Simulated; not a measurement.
# V_O-V_In (+1) in a 80-atom cell of In2O3 (R-3c)

Wanted: the geometry of V_O-V_In at charge +1 in In2O3 (R-3c), and the states that it brings. We take a cell of 80 host atoms with 1 O and 1 In taken out.

Calculated with an electronic-structure code; plane-wave PAW DFT, r2SCAN; relaxation and single points of a defect supercell at fixed charge in a uniform background.

## Step 1: The starting structure

The cell holds 78 atoms: 31 In and 47 O. Its edges and angles: a = 11.607 Å, b = 11.607 Å, c = 11.607 Å, α = 56.7°, β = 56.7°, γ = 56.7°. It derives from In2O3 (space group R-3c). Nearest the centre at fractional (0.601, 0.277, 0.703): O18 at 2.40 Å, O50 at 2.50 Å, In11 at 2.59 Å, O54 at 2.61 Å, O55 at 2.61 Å, In72 at 2.77 Å, In12 at 3.07 Å, O6 at 3.10 Å. The cell carries charge +1.

Coordinates:

```xyz
78
Lattice="5.5087 3.1804 9.7090 -5.5087 3.1804 9.7090 0.0000 -6.3609 9.7090" Properties=species:S:1:pos:R:3 pbc="T T T"
In    0.0000    0.0000    9.3634
In    0.0000    0.0000   12.4819
In    0.0000    0.0000    5.2001
In    0.0000    0.0000    2.0816
O    -1.9374   -0.1753    6.0681
O     0.8169    1.7655    6.0681
O     1.1205   -1.5902    6.0681
O     1.9374    0.1753    8.4954
O    -1.1205    1.5902    8.4954
O    -0.8169   -1.7655    8.4954
In    0.0000   -3.1804   14.2179
In    0.0000   -3.1804   17.3364
In    0.0000   -3.1804   10.0546
In    0.0000   -3.1804    6.9361
O    -1.9374   -3.3557   10.9226
O     0.8169   -1.4149   10.9226
O     1.1205   -4.7707   10.9226
O     1.9374   -3.0052   13.3499
O    -1.1205   -1.5902   13.3499
O    -0.8169   -4.9460   13.3499
In   -2.7543    1.5902   14.2179
In   -2.7543    1.5902   17.3364
In   -2.7543    1.5902   10.0546
In   -2.7543    1.5902    6.9361
O    -4.6918    1.4149   10.9226
O    -1.9374    3.3557   10.9226
O    -1.6338    0.0000   10.9226
O    -0.8169    1.7655   13.3499
O    -3.8749    3.1804   13.3499
O    -3.5713   -0.1753   13.3499
In   -2.7543   -1.5902   19.0724
In   -2.7543   -1.5902   22.1909
In   -2.7543   -1.5902   14.9091
In   -2.7543   -1.5902   11.7906
O    -4.6918   -1.7655   15.7771
O    -1.9374    0.1753   15.7771
O    -1.6338   -3.1804   15.7771
O    -0.8169   -1.4149   18.2044
O    -3.8749    0.0000   18.2044
O    -3.5713   -3.3557   18.2044
In    2.7543    1.5902   14.2179
In    2.7543    1.5902   17.3364
In    2.7543    1.5902   10.0546
In    2.7543    1.5902    6.9361
O     0.8169    1.4149   10.9226
O     3.5713    3.3557   10.9226
O     3.8749    0.0000   10.9226
O     4.6918    1.7655   13.3499
O     1.6338    3.1804   13.3499
O     1.9374   -0.1753   13.3499
In    2.7543   -1.5902   19.0724
In    2.7543   -1.5902   22.1909
In    2.7543   -1.5902   11.7906
O     3.5713    0.1753   15.7771
O     3.8749   -3.1804   15.7771
O     4.6918   -1.4149   18.2044
O     1.6338    0.0000   18.2044
O     1.9374   -3.3557   18.2044
In    0.0000    3.1804   19.0724
In    0.0000    3.1804   22.1909
In    0.0000    3.1804   14.9091
In    0.0000    3.1804   11.7906
O    -1.9374    3.0052   15.7771
O     0.8169    4.9460   15.7771
O     1.1205    1.5902   15.7771
O     1.9374    3.3557   18.2044
O    -1.1205    4.7707   18.2044
O    -0.8169    1.4149   18.2044
In    0.0000    0.0000   23.9269
In    0.0000    0.0000   27.0454
In    0.0000    0.0000   19.7636
In    0.0000    0.0000   16.6451
O    -1.9374   -0.1753   20.6316
O     0.8169    1.7655   20.6316
O     1.1205   -1.5902   20.6316
O     1.9374    0.1753   23.0589
O    -1.1205    1.5902   23.0589
O    -0.8169   -1.7655   23.0589
```

Known beforehand: the electronic dielectric constant, (5.22, 5.22, 4.98), and the static one, (12.14, 12.14, 15.15), computed on the host (DFPT, PBEsol, on the r2SCAN cell), and a cell off the functional's own equilibrium shifts the ionic part.

The cell's shortest repeat is 11.0 Å.

The total moment is held at 2 μB.

## Step 2: Relaxing the atoms, r2SCAN

Each atom starts 0.05 Å or so off its site in a random direction. Forces are taken at one point at (¼, ¼, ¼). The cell holds 1 electron fewer than the neutral one, with a uniform background that keeps it neutral on the whole. The moment is locked at 2 μB to get this spin state; other moments, where tried, are runs of their own.

Input file qp1_M2.relax/input.yaml:

```yaml
crystal:
  lattice:
    - [2.75434774, 1.59022343, 4.85449674]
    - [-2.75434774, 1.59022343, 4.85449674]
    - [0.0, -3.1804468, 4.85449676]
  atoms:
    - { symbol: In, position: [0.64293421, 0.64293421, 0.64293421] }
    - { symbol: In, position: [0.85706579, 0.85706579, 0.85706579] }
    - { symbol: In, position: [0.35706579, 0.35706579, 0.35706579] }
    - { symbol: In, position: [0.14293421, 0.14293421, 0.14293421] }
    - { symbol: O, position: [0.04658888, 0.75, 0.45341112] }
    - { symbol: O, position: [0.75, 0.45341112, 0.04658888] }
    - { symbol: O, position: [0.45341112, 0.04658888, 0.75] }
    - { symbol: O, position: [0.95341112, 0.25, 0.54658888] }
    - { symbol: O, position: [0.54658888, 0.95341112, 0.25] }
    - { symbol: O, position: [0.25, 0.54658888, 0.95341112] }
  supercell: [2, 2, 2]
  defects: [{ vacancy: 54 }, { vacancy: 52 }]
total_charge: 1
basis:
  ecutwfc: 500
  xc_grid: 2
hamiltonian:
  xc: r2scan
  pseudopotentials: { kind: paw, paw: { folder: soft_1 } }
kpoints:
  mp_grid: { grid: [1, 1, 1], shift: [0.25, 0.25, 0.25] }
magnetization:
  spin_polarized: true
  initial_magnetization: 2
  spin_locking: { lock_magnetization: hard }
scf:
  occupations: { method: fixed }
  max_iter: 100
output:
  forces: true
  charged_corrections:
    epsilon: [5.22, 5.22, 4.98]
    static_epsilon: [12.14, 12.14, 15.15]
    defect_position: [0.600914, 0.276766, 0.702619]
relax:
  f_tol: 0.02
  max_steps: 80
  random_displacement: { amplitude: 0.05, seed: 1984 }
checkpoint:
  write: "../qp1_M2.relax.run"
  compress: false
  write_wavefunctions: true
  write_every: 100000
```

Launch:

```
> dft run input.yaml --threads 9 --pin off --max-ram 37683MiB --backend cuda --events-out ev --progress --plain --runs-dir out
```

Numbers of over 12 decimals in the logs are rounded to 6 here.

The log of the run:

```text
[... repeated set-up lines and file paths are left out, and long positions are rounded to six places ...]
Warning: This run holds its total moment fixed (magnetization.spin_locking.lock_magnetization: hard) and mixes its density by anderson or broyden (scf.mixing.algorithm, typed or taken by auto). [...]
Engine: dft, x86_64-unknown-linux-gnu
Pseudopotentials: kind: paw
Pseudopotential: In, paw, valence charge 13, recommended cutoff 500 eV (meta_gga), soft_1/In.paw
Pseudopotential: O, paw, valence charge 6, recommended cutoff 500 eV (meta_gga), soft_1/O.paw
Functional definition: r2SCAN
  parameter k0 = 0.174
  parameter k1 = 0.065
  parameter a1 = 4.9479
  exchange = r2scan_x(k0 = k0, k1 = k1, a1 = a1)
  correlation = r2scan_c
device memory: the entry about to start is reckoned to put 8.7 GiB on a device that reports 48.1 GiB free
GPU FFT provider: cuFFT
GPU libraries: cuBLAS 13.8.2, cuFFT 12.4.0, cuSOLVER 12.3.4
Crystal: 78 atoms, lattice volume = 1020.616 Å³
Basis set: ecut = 500 eV, 25859 PW (Γ), exchange–correlation on 180×180×180 points (8 copies of the dense FFT grid, shifted against one another)
Bands: 421, of which v1, the nominal top of the filled ones, is band 342 counted from 1 (341 counted from 0)
Symmetry: 1 space group operations
k-points: 1
Non-local potential: In, projectors of the file, l = 0: 2, l = 1: 2, l = 2: 2, l = 3: 1
Non-local potential: O, projectors of the file, l = 0: 2, l = 1: 2, l = 2: 1
PAW form: soft (Blöchl's): semilocal exchange-correlation on the pseudo side does not see the compensation charge
PAW frozen core: In, regenerated for the run's functional (the file was generated under x = pbe(κ = 0.804, μ = 0.219515), c = pbe(β = 0.066725))
PAW frozen core: O, regenerated for the run's functional (the file was generated under x = pbe(κ = 0.804, μ = 0.219515), c = pbe(β = 0.066725))
PAW one-centre angular grid: In, 590 points (default); XC on 160 Gauss nodes
PAW one-centre angular grid: O, 302 points (default); XC on 160 Gauss nodes
Initial density: superposition of atomic densities (chi_scale 0.1, normalization cell, long waves kept (reshape's long-wave potential 0.32 eV rms))
Starting moments: Σ|m| = 2 μB on 78 of 78 sites
Initial wavefunctions: pseudopotential atomic-orbital guess
GPU buffer pool allocated for 729000 grid points (all kernels)
GPU transforms: local potential and band sums: pruned to the plane-wave sphere, on 90×90×90
Functional: x = r2scan, c = r2scan; τ floored in thin density (d = 2e-4 eV/Å³)
SCF iter   1: F=—  HF=-200719.604830 eV  |F-HF|=—  |Δ(HF+E_count)|=         —  Δρ=4.31e-2 (↑3.69e-2 ↓4.31e-2)  dr2=4.96e1  dr2_τ=9.80e-1  dr2_m=1.08e0  M=2.000 μB ∫|m|=2.166 μB  β_m=1.20  ethr=3.10e-3  ⟨swp⟩=5.0  Hψ=2432  notcnv=0  defer=152
preconditioner: auto → Resta (q_TF=auto, 2.552 Å⁻¹)  ε∞=4.0  [insulator: Δε(μ)=0.259 eV  Ē_g=17.585 eV  n_scr=294 (ndim 8)  ℏωp=30.4 eV  f_vac=0.011  ε∞_Penn≈4.0]
spin=Collinear: Resta preconditioning applied to the charge; magnetization (m = ρ↑ − ρ↓) channel mixes plain (no charge-response kernel on spin).
SCF iter   2: F=—  HF=-200714.666135 eV  |F-HF|=—  |Δ(HF+E_count)|=    4.94e0  Δρ=2.67e-2 (↑2.66e-2 ↓2.67e-2)  dr2=2.19e1  dr2_τ=1.37e-1  dr2_m=5.02e-2  M=2.000 μB ∫|m|=2.358 μB  β_m=1.20  ethr=3.10e-3  ⟨swp⟩=2.0  Hψ=1552  notcnv=0  defer=153  κ⁻¹=1.0e0(r=1)
SCF iter   3: F=—  HF=-200712.319511 eV  |F-HF|=—  |Δ(HF+E_count)|=    2.35e0  Δρ=2.23e-2 (↑1.25e-2 ↓2.23e-2)  dr2=8.80e0  dr2_τ=1.51e-1  dr2_m=8.45e-1  M=2.000 μB ∫|m|=2.487 μB  β_m=1.20  ethr=3.10e-3  ⟨swp⟩=2.5  Hψ=1447  notcnv=0  defer=154  κ⁻¹=1.8e-1(r=2)
SCF iter   4: F=—  HF=-200712.270935 eV  |F-HF|=—  |Δ(HF+E_count)|=   4.86e-2  Δρ=1.65e-2 (↑1.01e-2 ↓1.65e-2)  dr2=6.03e0  dr2_τ=6.70e-2  dr2_m=3.12e-1  M=2.000 μB ∫|m|=2.479 μB  β_m=1.20  ethr=1.29e-3  ⟨swp⟩=2.0  Hψ=1449  notcnv=0  defer=154  κ⁻¹=7.0e-2(r=3)
SCF iter   5: F=—  HF=-200711.975470 eV  |F-HF|=—  |Δ(HF+E_count)|=   2.95e-1  Δρ=1.21e-2 (↑6.79e-3 ↓1.21e-2)  dr2=2.50e0  dr2_τ=5.52e-2  dr2_m=3.01e-1  M=2.000 μB ∫|m|=2.438 μB  β_m=1.20  ethr=8.82e-4  ⟨swp⟩=2.0  Hψ=1432  notcnv=0  defer=154  κ⁻¹=2.9e-2(r=4)
SCF iter   6: F=—  HF=-200711.931489 eV  |F-HF|=—  |Δ(HF+E_count)|=   4.40e-2  Δρ=6.31e-3 (↑3.46e-3 ↓6.31e-3)  dr2=7.53e-1  dr2_τ=1.19e-2  dr2_m=6.70e-2  M=2.000 μB ∫|m|=2.395 μB  β_m=1.20  ethr=3.66e-4  ⟨swp⟩=2.0  Hψ=1321  notcnv=0  defer=154  κ⁻¹=6.9e-3(r=5)
SCF iter   7: F=—  HF=-200711.943459 eV  |F-HF|=—  |Δ(HF+E_count)|=   1.20e-2  Δρ=4.22e-3 (↑2.32e-3 ↓4.22e-3)  dr2=2.98e-1  dr2_τ=6.56e-3  dr2_m=3.53e-2  M=2.000 μB ∫|m|=2.389 μB  β_m=1.20  ethr=1.10e-4  ⟨swp⟩=2.0  Hψ=1414  notcnv=0  defer=154  κ⁻¹=6.8e-3(r=6)
SCF iter   8: F=—  HF=-200711.991900 eV  |F-HF|=—  |Δ(HF+E_count)|=   4.84e-2  Δρ=6.63e-3 (↑1.62e-3 ↓6.63e-3)  dr2=7.24e-1  dr2_τ=1.11e-2  dr2_m=9.24e-2  M=2.000 μB ∫|m|=2.408 μB  β_m=1.20  ethr=4.36e-5  ⟨swp⟩=2.0  Hψ=1330  notcnv=0  defer=154  κ⁻¹=7.0e-4(r=7)
SCF iter   9: F=—  HF=-200711.981897 eV  |F-HF|=—  |Δ(HF+E_count)|=   1.00e-2  Δρ=5.15e-3 (↑1.60e-3 ↓5.15e-3)  dr2=4.61e-1  dr2_τ=6.62e-3  dr2_m=5.16e-2  M=2.000 μB ∫|m|=2.401 μB  β_m=1.20  ethr=4.36e-5  ⟨swp⟩=1.5  Hψ=806  notcnv=0  defer=151  κ⁻¹=6.3e-5(r=8)
SCF iter  10: F=—  HF=-200711.990075 eV  |F-HF|=—  |Δ(HF+E_count)|=   8.18e-3  Δρ=2.95e-3 (↑1.17e-3 ↓2.95e-3)  dr2=1.47e-1  dr2_τ=2.99e-3  dr2_m=1.95e-2  M=2.000 μB ∫|m|=2.398 μB  β_m=1.20  ethr=4.36e-5  ⟨swp⟩=2.0  Hψ=1303  notcnv=0  defer=154  κ⁻¹=7.2e-5(r=8)
SCF iter  11: F=—  HF=-200711.998560 eV  |F-HF|=—  |Δ(HF+E_count)|=   8.48e-3  Δρ=3.47e-3 (↑8.30e-4 ↓3.47e-3)  dr2=1.89e-1  dr2_τ=3.25e-3  dr2_m=2.62e-2  M=2.000 μB ∫|m|=2.393 μB  β_m=1.20  ethr=2.15e-5  ⟨swp⟩=2.0  Hψ=1445  notcnv=0  defer=154  κ⁻¹=1.5e-4(r=8)
SCF iter  12: F=—  HF=-200712.001330 eV  |F-HF|=—  |Δ(HF+E_count)|=   2.77e-3  Δρ=2.42e-3 (↑6.71e-4 ↓2.42e-3)  dr2=8.48e-2  dr2_τ=1.54e-3  dr2_m=1.28e-2  M=2.000 μB ∫|m|=2.397 μB  β_m=1.20  ethr=2.15e-5  ⟨swp⟩=2.0  Hψ=1318  notcnv=0  defer=154  κ⁻¹=1.2e-4(r=8)
SCF iter  13: F=—  HF=-200712.004110 eV  |F-HF|=—  |Δ(HF+E_count)|=   2.78e-3  Δρ=1.00e-3 (↑4.31e-4 ↓1.00e-3)  dr2=1.66e-2  dr2_τ=2.74e-4  dr2_m=1.94e-3  M=2.000 μB ∫|m|=2.396 μB  β_m=1.20  ethr=1.24e-5  ⟨swp⟩=2.0  Hψ=1334  notcnv=0  defer=154  κ⁻¹=5.8e-4(r=8)
SCF iter  14: F=—  HF=-200712.007492 eV  |F-HF|=—  |Δ(HF+E_count)|=   3.38e-3  Δρ=8.51e-4 (↑2.32e-4 ↓8.51e-4)  dr2=1.21e-2  dr2_τ=1.75e-4  dr2_m=1.54e-3  M=2.000 μB ∫|m|=2.395 μB  β_m=1.20  ethr=2.42e-6  ⟨swp⟩=2.0  Hψ=1308  notcnv=0  defer=154  κ⁻¹=6.1e-4(r=8)
[...]
SCF iter   5: F=—  HF=-200714.614856 eV  |F-HF|=—  |Δ(HF+E_count)|=   3.07e-3  Δρ=2.99e-5 (↑2.80e-5 ↓2.99e-5)  dr2=2.34e-5  dr2_τ=4.08e-7  dr2_m=4.56e-7  M=2.000 μB ∫|m|=2.308 μB  β_m=1.20  ethr=8.92e-9  ⟨swp⟩=2.0  Hψ=1334  notcnv=0  defer=150  κ⁻¹=2.0e-3(r=4)
SCF iter   6: F=—  HF=-200714.614866 eV  |F-HF|=—  |Δ(HF+E_count)|=   1.00e-5  Δρ=1.90e-5 (↑1.51e-5 ↓1.90e-5)  dr2=1.20e-5  dr2_τ=1.08e-7  dr2_m=2.22e-7  M=2.000 μB ∫|m|=2.308 μB  β_m=1.20  ethr=3.41e-9  ⟨swp⟩=2.0  Hψ=1333  notcnv=0  defer=150  κ⁻¹=3.5e-4(r=5)
SCF iter   7: F=—  HF=-200714.614868 eV  |F-HF|=—  |Δ(HF+E_count)|=   1.73e-6  Δρ=9.15e-6 (↑8.38e-6 ↓9.15e-6)  dr2=3.28e-6  dr2_τ=2.60e-8  dr2_m=5.15e-8  M=2.000 μB ∫|m|=2.308 μB  β_m=1.20  ethr=1.75e-9  ⟨swp⟩=2.0  Hψ=1334  notcnv=0  defer=150  κ⁻¹=1.8e-4(r=6)
SCF iter   8: F=—  HF=-200714.614868 eV  |F-HF|=—  |Δ(HF+E_count)|=   1.16e-7  Δρ=4.71e-6 (↑3.75e-6 ↓4.71e-6)  dr2=3.78e-7  dr2_τ=6.39e-9  dr2_m=1.13e-8  M=2.000 μB ∫|m|=2.308 μB  β_m=1.20  ethr=4.79e-10  ⟨swp⟩=2.0  Hψ=1336  notcnv=0  defer=150  κ⁻¹=3.6e-5(r=7)
SCF iter   9: F=—  HF=-200714.614868 eV  |F-HF|=—  |Δ(HF+E_count)|=   2.84e-7  Δρ=3.17e-6 (↑2.78e-6 ↓3.17e-6)  dr2=1.70e-7  dr2_τ=2.50e-9  dr2_m=1.73e-9  M=2.000 μB ∫|m|=2.308 μB  β_m=1.20  ethr=5.53e-11  ⟨swp⟩=2.0  Hψ=1333  notcnv=0  defer=150  κ⁻¹=8.1e-6(r=8)
SCF iter  10: F=-200714.614869 eV  HF=-200714.614869 eV  |F-HF|=6.44e-8  |Δ(HF+E_count)|=   2.01e-7  Δρ=2.01e-6 (↑1.72e-6 ↓2.01e-6)  dr2=7.69e-8  dr2_τ=8.67e-10  dr2_m=8.37e-10  M=2.000 μB ∫|m|=2.308 μB  ethr=1.46e-11  ⟨swp⟩=3.0  Hψ=2176  notcnv=0
SCF 9 converged in 10 iterations: F = -200714.614869 eV  dr2 = 7.69e-8
relax step   9: F+E_penalty+E_count = -200714.61486868 eV  Δ(F+E_penalty+E_count) = -7.652e-4 eV  max|allowed force component| = 6.394e-3 eV/Å  Δτ_max = 0.0108 Å  (10 SCF iters, accepted)
NSCF: frozen V_eff on 1 k-points
the band table was solved once a step of the walk had ended and its energy, with any forces and stress, was formed, with the checks that follow a solve (4195 applications of the Hamiltonian). They found nothing against the state; [...]
iter 1 solved again at ethr=1.13e-11 eV; its pass at ethr=3.10e-3 eV (dr2=7.71e-8 eV) is discarded
SCF iter   1: F=—  HF=-200714.614869 eV  |F-HF|=—  |Δ(HF+E_count)|=         —  Δρ=2.01e-6 (↑1.72e-6 ↓2.01e-6)  dr2=7.69e-8  dr2_τ=8.66e-10  dr2_m=8.40e-10  M=2.000 μB ∫|m|=2.308 μB  β_m=1.20  ethr=1.13e-11  ⟨swp⟩=2.0  Hψ=3026  notcnv=0
SCF iter   2: F=-200714.614869 eV  HF=-200714.614869 eV  |F-HF|=3.86e-8  |Δ(HF+E_count)|=   3.29e-8  Δρ=1.59e-6 (↑1.34e-6 ↓1.59e-6)  dr2=5.21e-8  dr2_τ=4.01e-10  dr2_m=3.33e-10  M=2.000 μB ∫|m|=2.308 μB  ethr=1.12e-11  ⟨swp⟩=2.0  Hψ=1534  notcnv=0
SCF 10 converged in 2 iterations: F = -200714.614869 eV  dr2 = 5.21e-8
NSCF: frozen V_eff on 1 k-points
the band table was solved once a step of the walk had ended and its energy, with any forces and stress, was formed, with the checks that follow a solve (3122 applications of the Hamiltonian). They found nothing against the state; [...]
SCF converged after 2 iterations
Stability not checked: this state was not tested for a lower state beside it, because the mixer in use, unlike msr1, does not test its closes by its own steps (another_mixer; see scf.mixing.algorithm and scf.lower_state_search)
Magnetization: 2.0000 μB (343.0000 up, 341.0000 down)
Absolute magnetization: 2.3139 μB (∫|ρ↑−ρ↓|, with the PAW one-centre terms)
Spin contamination: 0.0145 ħ² per cell (⟨S²⟩ above its minimum at these occupations)
Per-site moments (μB) at R_I (Å): [(0.000279534, 0.875079), (0.000127134, 0.845748), (-0.000204563, 0.877372), [... 75 left out ...]
Free energy (F): -200714.614869 eV
Harris-Foulkes:  -200714.614869 eV  (|F-HF|=3.86e-8)
Internal energy: -200714.614869 eV  (E = F + TS)
E sigma→0 (E₀):  -200714.614869 eV
Fermi energy:    8.310468 (↑ 8.244674, ↓ 8.310468) eV
--- Per-component energies (eV) ---
  E_band       = -517.361685
  E_kinetic    = 14793.603505
  E_local      = -46967.365083  (includes V_loc(G=0)·N_el)
  E_nonlocal   = 12677.788902
  E_hartree    = 18677.450335
  E_xc         = -7347.704151
  E_vxc        = -7633.974671  (∫ρ·V_xc dr)
  E_paw        = -139208.859490  (= ΣΔE_a)
  E_vpaw       = -11235.506029  (= ΣTr[D̂ρ^β])
  E_aug_tail   = 0.009042  (compensation charges beyond the density's cutoff)
  E_vtau       = 493.185396  (kinetic-family band-sum trace: ∫τ·v_τ [+ j·A + Jᵃ·Aᵃ] dr)
  E_ewald      = -53367.968733
  E_core_change = 28.430804  (= ΣΔE_core)
  E_smearing   = -0.000000  (= −TS)
  E_closure    = -0.000000  (closes the sum)
  E_deformation_potential = 17.177666  (in the stress; not in F)
  Σ components = -200714.614869   (vs F -200714.614869, Δ=0.00e0)
--- Forces (eV/Å), atoms counted from 1 ---
  atom   1  In     0.00256039     0.00082551     0.00220072
  atom   2  In    -0.00046019     0.00295584    -0.00099193
  [... 3 atoms left out ...]
  atom   6  O     -0.00230281     0.00126161    -0.00012020
  [... 4 atoms left out ...]
  atom  11  In     0.00084329     0.00240062    -0.00047672
  atom  12  In    -0.00076010    -0.00515962    -0.00068404
  [... 5 atoms left out ...]
  atom  18  O      0.00231022    -0.00272439     0.00227718
  [... 31 atoms left out ...]
  atom  50  O      0.00000552    -0.00170037     0.00097425
  [... 3 atoms left out ...]
  atom  54  O     -0.00290420     0.00258007     0.00149041
  atom  55  O     -0.00047060    -0.00125476     0.00165085
  [... 1 atom left out ...]
  atom  57  O     -0.00201083    -0.00314884     0.00031581
  [... 14 atoms left out ...]
  atom  72  In     0.00341058     0.00235289    -0.00154006
  [... 4 atoms left out ...]
  atom  77  O      0.00018648    -0.00085874    -0.00288992
  [... 1 atom left out ...]
  max |Σ_I F_I| component: 8.52e-4 eV/Å
--- Charged-cell corrections in eV (Makov–Payne, q = +1.000 e, ε = [12.140, 12.140, 15.150]) ---
  F (periodic)     = -200714.614869  (uncorrected; the corrections below are reported, never added to it)
  E_corr1          = +0.158000  (monopole, q²α_M/2ε̄L, of the cell on which ε is isotropic)
  F Makov-Payne    = -200714.456869  (F + E_corr1; no measured alignment; for a localised charge, not one spread in a band: unchecked)
  no potential alignment in this run, which stands beside a crystal: run the host's input off dft write-host-input, and read the two finished runs by dft place-levels (neither reads a slab, a wire or a sheet, whose cell leaves a vacuum)
--- Band table (eV) ---
  k-point 0 ↑: bands = ["-10.9705", "-10.9271", "-10.3905", "-10.1921", [... 413 left out ...] "19.1612", "19.2590", "19.2969", "19.4680"]
  k-point 0 ↓: bands = ["-10.4331", "-10.1835", "-10.1537", "-10.0710", [... 413 left out ...] "19.1968", "19.2747", "19.3139", "19.4802"]
--- Relaxed structure (9 steps of the walk, 8 accepted, 0 SCFs on fresh bases) ---
  F+E_penalty+E_count = -200714.61486868 eV   max|allowed force component| = 6.394e-3 eV/Å
  atoms:
    - { symbol: In, position: [0.320066, 0.319957, 0.328938] }
    - { symbol: In, position: [0.426570, 0.431899, 0.426221] }
    [... 3 atoms left out ...]
    - { symbol: O, position: [0.376160, 0.231693, 0.016425] }
    [... 4 atoms left out ...]
    - { symbol: In, position: [0.314180, 0.310660, 0.827331] }
    - { symbol: In, position: [0.420096, 0.431853, 0.945082] }
    [... 5 atoms left out ...]
    - { symbol: O, position: [0.464104, 0.122192, 0.783049] }
    [... 31 atoms left out ...]
    - { symbol: O, position: [0.617474, 0.283882, 0.469434] }
    [... 3 atoms left out ...]
    - { symbol: O, position: [0.895661, 0.228217, 0.501526] }
    - { symbol: O, position: [0.730674, 0.000876, 0.894216] }
    [... 1 atom left out ...]
    - { symbol: O, position: [0.769436, 0.475167, 0.623958] }
    [... 14 atoms left out ...]
    - { symbol: In, position: [0.578689, 0.589164, 0.558017] }
    [... 4 atoms left out ...]
    - { symbol: O, position: [0.781175, 0.964660, 0.620715] }
    [... 1 atom left out ...]
```

Elapsed: 32 s, on 1 × NVIDIA H100 80GB HBM3 with 9 threads of AMD EPYC 7R13 (Zen 3), shared host; peak memory 2.9 GiB; 60 s of CPU time.

The steps of the relaxation:

| step | energy less that of the first step (eV) | largest force component (eV/Å) |
| --- | --- | --- |
| 1 | 0.0000 | 2.6754 |
| 2 | -2.1207 | 1.0224 |
| 3 | -2.3923 | 0.4748 |
| 4 | -2.4215 | 0.6484 |
| 5 | -2.5991 | 0.1558 |
| 6 | -2.6098 | 0.0636 |
| 7 | -2.6126 | 0.0414 |
| 8 | -2.6118 | 0.0478 |
| 9 | -2.6134 | 0.0064 |

Relaxation step 8 was tried and not accepted.

The atoms that moved most (Å, from the sites as typed, ahead of the random displacement, the mean shift of all atoms taken out):

| atom | dx | dy | dz | length |
| --- | --- | --- | --- | --- |
| In53 | -0.012 | 0.003 | 0.246 | 0.246 |
| O54 | 0.106 | 0.211 | 0.002 | 0.237 |
| O55 | 0.146 | -0.179 | 0.006 | 0.231 |
| In72 | -0.057 | 0.167 | 0.110 | 0.208 |
| In12 | -0.064 | -0.119 | 0.109 | 0.174 |
| In11 | 0.020 | -0.092 | -0.120 | 0.153 |
| O77 | 0.111 | 0.016 | -0.084 | 0.140 |
| O18 | -0.053 | -0.109 | -0.056 | 0.133 |

The largest force component ends at 0.0064 eV/Å, within the tolerance of 0.02 eV/Å. The energy fell by 2.61 eV, counted from the randomly displaced start.

The atoms nearest to the centre after the run:

```
atom  distance (Å)
 O18         2.505
 O50         2.563
In11         2.687
 O54         2.832
 O55         2.832
In72         2.965
  O6         3.051
 O58         3.209
In12         3.239
 O57         3.262
```

(Part 1 of 2 ends here.)

[Logs are printed without paths, hosts, clocks, repeated set-up lines and the standing remarks that a program may print on its own settings, such as how far it seeks lower states.]

[Hosts, paths, dates, database ids (printed as entryN), source tags and the programs' standing remarks are cut or masked in the printed files.]

[A defect's name tells the site on which it was built; relaxed atoms can leave that site.]

[For some hosts the program warned that the k-mesh of the response run may be too coarse for force constants and the static dielectric constant; such warnings are not shown here.]
